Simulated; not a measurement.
# Slabs cut along (100) from MgO: ionisation potential against thickness (PBEsol, PAW set soft_1)

How thick must slabs cut along (100) from MgO be for steady band edges?

All values are computed: unnamed code, PBEsol, plane waves, PAW set soft_1, scalar-relativistic unless marked; slabs or sheets with vacuum, the vacuum level from the planar mean of the electrostatic potential. 1×1 cells on a fixed bulk lattice, relaxed; L is the slab's thickness including one mean plane spacing.

| L (Å) | atoms | ionisation potential (eV) | affinity (eV) | gap (eV) |
| --- | --- | --- | --- | --- |
| 8.4 | 8 | 5.28 | 1.64 | 3.64 |
| 12.6 | ? | ? | ? | ? |
| 16.8 | 16 | 5.25 | 1.51 | 3.74 |
| 21 | 20 | 5.25 | 1.50 | 3.75 |

**Fit.** The shown values lie within 0.02 eV of their mean, 5.26 eV, drifting one way as the slab thickens. The mean serves as the estimate. The gap goes from 3.64 to 3.75 eV, so it doesn't close as confined bulk bands would. In the thickest slab the lowest empty level (45 % in the top region, 1 % in the middle) keeps to the faces, so a surface state forms that edge.

**The withheld row.** The prediction is the mean = 5.26 eV. The run gave atoms 12, ionisation potential 5.25 eV, affinity 1.55 eV, gap 3.70 eV. The miss in ionisation potential is -0.01 eV, within the scatter of the fitted rows.

Kohn–Sham gaps are too small, so the affinities are too large and the ionisation potentials usually too small; differences between like compounds are more trustworthy than the values.

Wall times in the study that this comes from, which may hold more runs than are used here (PBEsol, MgO, cutoff 420 eV), on shared hosts:

| run | atoms | k-mesh | hardware | wall time |
| --- | --- | --- | --- | --- |
| relaxation of atoms | 8 | 10×10×1 | 4 threads of Arm Neoverse V1 | 7.1 s |
| SCF, states at listed k-points and DOS | 8 | 12×12×1 | 4 threads of Arm Neoverse V1 | 7.8 s |
| relaxation of atoms | 12 | 10×10×1 | 4 threads of Arm Neoverse V1 | 14 s |
| SCF, states at listed k-points and DOS | 12 | 12×12×1 | 4 threads of Arm Neoverse V1 | 14 s |
| relaxation of atoms | 16 | 10×10×1 | 4 threads of Arm Neoverse V1 | 26 s |
| SCF, states at listed k-points and DOS | 16 | 12×12×1 | 4 threads of Arm Neoverse V1 | 31 s |
| relaxation of atoms | 20 | 10×10×1 | 4 threads of Intel Xeon 6975P-C (Granite Rapids) | 23 s |
| SCF, states at listed k-points and DOS | 20 | 12×12×1 | 4 threads of Intel Xeon 6975P-C (Granite Rapids) | 24 s |
